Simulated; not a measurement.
# From PBEsol to G0W0: Ta3SBr7 (layers cut from the bulk crystal), part 3 of 3

Wanted: the fundamental gap of Ta3SBr7 (layers cut from the bulk crystal) with a many-body correction, and what it costs.

PBEsol, then G0W0 on it, plane waves, PAW. Known limits of the many-body steps: not at the basis limit; coarse mesh for a sheet; no spin-orbit coupling.

So far. Step 3 (Bands along the symmetry lines): The gap is direct, at (0.500, 0.000, 0.000). Step 4 (The quasiparticle correction): The gap on the mesh goes from 0.95 eV to 1.93 eV, a correction of +0.98 eV. The program marks an edge row as in doubt. Between the two edge states, bare exchange in place of the xc potential would open the gap by 5.50 eV, and correlation takes back 4.52 eV. The start differs from the 0.87 eV found before because this mesh misses an edge.

## (5) What spin-orbit coupling does to the gap

The many-body steps leave out spin-orbit coupling, so its effect is taken from a two-component run, with twice the bands.

This step: DFT, PBEsol with spin-orbit coupling, plane waves, PAW.

Contents of input.yaml:

```yaml
crystal:
  lattice:
    - [6.9677561323, 0.0006758079, 0.0]
    - [-3.4844726573, 6.0339105293, 0.0]
    - [0.0, 0.0, 30.1]
  atoms:
    - { symbol: S, position: [0.3556310482, 0.6443689518, 0.4427540215] }
    - { symbol: Br, position: [0.3621912545, 0.1476464251, 0.453756065] }
    - { symbol: Br, position: [0.8523535749, 0.6378087455, 0.453756065] }
    - { symbol: Br, position: [0.8523606638, 0.1476393362, 0.4537533043] }
    - { symbol: Ta, position: [0.2198581253, 0.7801418747, 0.5004988422] }
    - { symbol: Ta, position: [0.627176084, 0.7801413675, 0.500498784] }
    - { symbol: Ta, position: [0.2198586325, 0.372823916, 0.500498784] }
    - { symbol: Br, position: [0.02229874, 0.97770126, 0.5464805061] }
    - { symbol: Br, position: [0.0156077695, 0.4743577109, 0.557244371] }
    - { symbol: Br, position: [0.5256422891, 0.9843922305, 0.557244371] }
    - { symbol: Br, position: [0.5256387583, 0.4743612417, 0.5572459785] }
  periodic: [true, true, false]
kpoints:
  mp_grid: { grid: [3, 3, 1] }
  band_path:
    path: [[0.0, 0.0, 0.0], [0.5, 0.0, 0.0], [0.3333333333, 0.3333333333, 0.0]]
    npoints: 1
hamiltonian:
  xc: pbesol
scf:
  occupations: { method: fermi_dirac, width: 0.02 }
  n_extra_bands: 14
magnetization:
  noncollinear: true
  spin_orbit: true
output:
  eigenvalues: true
  forces: true
  stress: true
```

Command:

```console
$ dft run input.yaml --threads 8 --pin off --max-ram 17510MiB --backend cpu --events-out ev --progress --plain --runs-dir out
```

Numbers of over 12 decimals in the logs are rounded to 6 here.

What it wrote:

```text
[...]
non-collinear run that drives no moment, with spin-orbit: no starting moment large enough to seed its density (crystal.atoms[].spin), no starting occupations that ask for one, no magnetisation constraint and no magnetic field, so the semilocal B_xc is pinned to zero
Crystal: 11 atoms, lattice volume = 1265.560 Å³
Basis set: ecut = 420 eV, 24779 PW (Γ), exchange–correlation on 96×96×432 points (8 copies of the dense FFT grid, shifted against one another)
Bands: 108, of which v1, the nominal top of the filled ones, is band 94 counted from 1 (93 counted from 0)
Symmetry: 6 space group operations + 6 with time reversal
[...]
k-points: 3 of 9 (time reversal used)
Projection manifold: j_resolved (fully-relativistic pseudo-atomic orbitals)
[...]
SCF iter   1: F=—  HF=-49540.991730 eV  |F-HF|=—  |Δ(HF+E_count)|=         —  Δρ=1.64e-2  dr2=8.39e0  dr2_m=0.00e0 (ungated)  ethr=3.10e-3  |M|=0.00e0 ∫|m|=0.00e0 μB  |m|>n=0.0e0 m-floor=0.0e0 τ_xc=0.0e0  β_m=0.30  ⟨swp⟩=11.3  Hψ=2277  notcnv=0  defer=1
[...]
spin=Noncollinear: Resta preconditioning applied to the charge; magnetization (m_x, m_y, m_z) channels mix plain (no charge-response kernel on spin).
SCF iter   2: F=—  HF=-49539.333019 eV  |F-HF|=—  |Δ(HF+E_count)|=    1.66e0  Δρ=1.02e-2  dr2=1.49e0  dr2_m=0.00e0 (ungated)  ethr=3.10e-3  |M|=0.00e0 ∫|m|=0.00e0 μB  |m|>n=0.0e0 m-floor=0.0e0 τ_xc=0.0e0  β_m=0.37  ⟨swp⟩=3.3  Hψ=580  notcnv=0  defer=26
[...]
site 7: m = (+0.0000, +0.0000, +0.0000) μB, |m| = 0.0000 μB  (R = 1.14 Å)
  site 8: m = (+0.0000, +0.0000, +0.0000) μB, |m| = 0.0000 μB  (R = 1.05 Å)
  site 9: m = (+0.0000, +0.0000, +0.0000) μB, |m| = 0.0000 μB  (R = 1.05 Å)
  site 10: m = (+0.0000, +0.0000, +0.0000) μB, |m| = 0.0000 μB  (R = 1.05 Å)
Free energy (F): -49538.924357 eV
[...]
Internal energy: -49538.924357 eV  (E = F + TS)
E sigma→0 (E₀):  -49538.924357 eV
Fermi energy:    -4.623929 eV
[...]
--- Forces (eV/Å), atoms counted from 1 ---
  atom   1  S      0.00000000    -0.00000000    -0.04954246
  atom   2  Br    -0.00885823    -0.00511546    -0.03141377
  atom   3  Br    -0.00000100     0.01022918    -0.03141377
  atom   4  Br     0.00885923    -0.00511373    -0.03141377
  atom   5  Ta    -0.00729456     0.00421056    -0.00928689
  atom   6  Ta     0.00729373     0.00421199    -0.00928689
  atom   7  Ta     0.00000082    -0.00842255    -0.00928689
  atom   8  Br     0.00000000     0.00000000     0.02975736
  atom   9  Br     0.00573273     0.00331054     0.04730614
  atom  10  Br     0.00000065    -0.00661996     0.04730614
  atom  11  Br    -0.00573338     0.00330942     0.04730614
  max |Σ_I F_I| component: 3.13e-5 eV/Å
--- 2D stress c σ (N/m, compression-positive) ---
        0.881135      -0.000000       0.000000
       -0.000000       0.881135       0.000000
        0.000000       0.000000       0.000000
  P = ½ c Tr σ = 0.8811 N/m
--- Band table (eV) ---
  k-point 0: bands = [... 90 lower, -5.2449, -5.2449, -5.2305, -5.2305, -4.0787, -4.0787, -3.1767, -3.1767, ... 10 higher]
  k-point 1: bands = [... 90 lower, -5.2249, -5.1851, -5.1267, -5.0956, -4.1653, -4.1074, -3.1513, -3.1402, ... 10 higher]
  k-point 2: bands = [... 90 lower, -5.2347, -5.2298, -5.1014, -5.0833, -4.1032, -4.1002, -3.3560, -3.1413, ... 10 higher]
  ° read free of the cell's end (the report's vacuum.weakly_bound_levels)
[key lines of the parts left out:]
SCF converged after 10 iterations
Magnetization: |M| = 0.0000 μB,  M = (+0.0000, +0.0000, +0.0000) μB
```

Wall time 52 s (8 threads of Arm Neoverse V2, shared host); peak memory 6.3 GiB; 6.7 min of CPU time.

Numbers from this step:

```
gap                             : 0.8825 eV
valence top at                  : M
conduction bottom at            : M
least direct gap                : 0.8825 eV
cell height                     : 30.1 Å
thickness between outer atoms   : 3.446 Å
ionisation potential (top face) : 4.615 eV
electron affinity (top face)    : 3.733 eV
```

The gap stands +0.01 eV against PBEsol.

With spin-orbit coupling the PBEsol gap goes from 0.875 eV to 0.882 eV, a change of +0.008 eV, read at the same corners and edge points and on the mesh. Added to the G0W0 gap, 1.853 eV (1.925 eV on the mesh, less 0.072 eV for edges off it), it gives 1.861 eV.

## (6) Results

* PBEsol gap: 0.87 eV, direct
* G0W0 gap on the mesh: 1.93 eV, from k = (0.333, 0.333, 0.000) to k = (0.000, 0.333, 0.000)
* G0W0 gap over the zone (rigid shift): 1.85 eV
* with the spin-orbit change: 1.86 eV
* GW settings: 3×3×1 mesh, 1016 empty bands, screening to 50 eV
* known limits: not at the basis limit; coarse mesh for a sheet

**Reading.** G0W0 changes the gap by +0.98 eV, from 0.95 eV to 1.93 eV on the mesh: the valence edge shifts by −0.17 eV and the conduction edge by +0.81 eV on the run's own scale; in a sheet such absolute shifts are far from their band limit. Z is 0.71 and 0.72 at the edges, as usual for well-defined quasiparticles. The GW step took 8.7 min, about 33 times the 16 s of the PBEsol step. Bands and cutoff are finite, so the gap is not at the basis limit. The miss can reach some tenths of an eV and take either sign; the mesh is an error of its own. The mesh in the plane is coarse for a sheet; gap and any exciton binding can still move on denser ones. The program marks a band-edge row as in doubt, so the gap is less sure than its digits.

[Paths, hosts, dates, memory and timing lines, banners, echoed tables and standing remarks are left out of the program output.]

[Logs are printed without paths, hosts, clocks, repeated set-up lines and the standing remarks that a program may print on its own settings, such as how far it seeks lower states.]

[Runs of the session that timed out or met a known fault of the program may be left out.]

[Cells called generated may have been cut or substituted from an entry of the Crystallography Open Database or the Materials Project.]

[Hosts, paths, dates, database ids (printed as entryN), source tags and the programs' standing remarks are cut or masked in the printed files.]
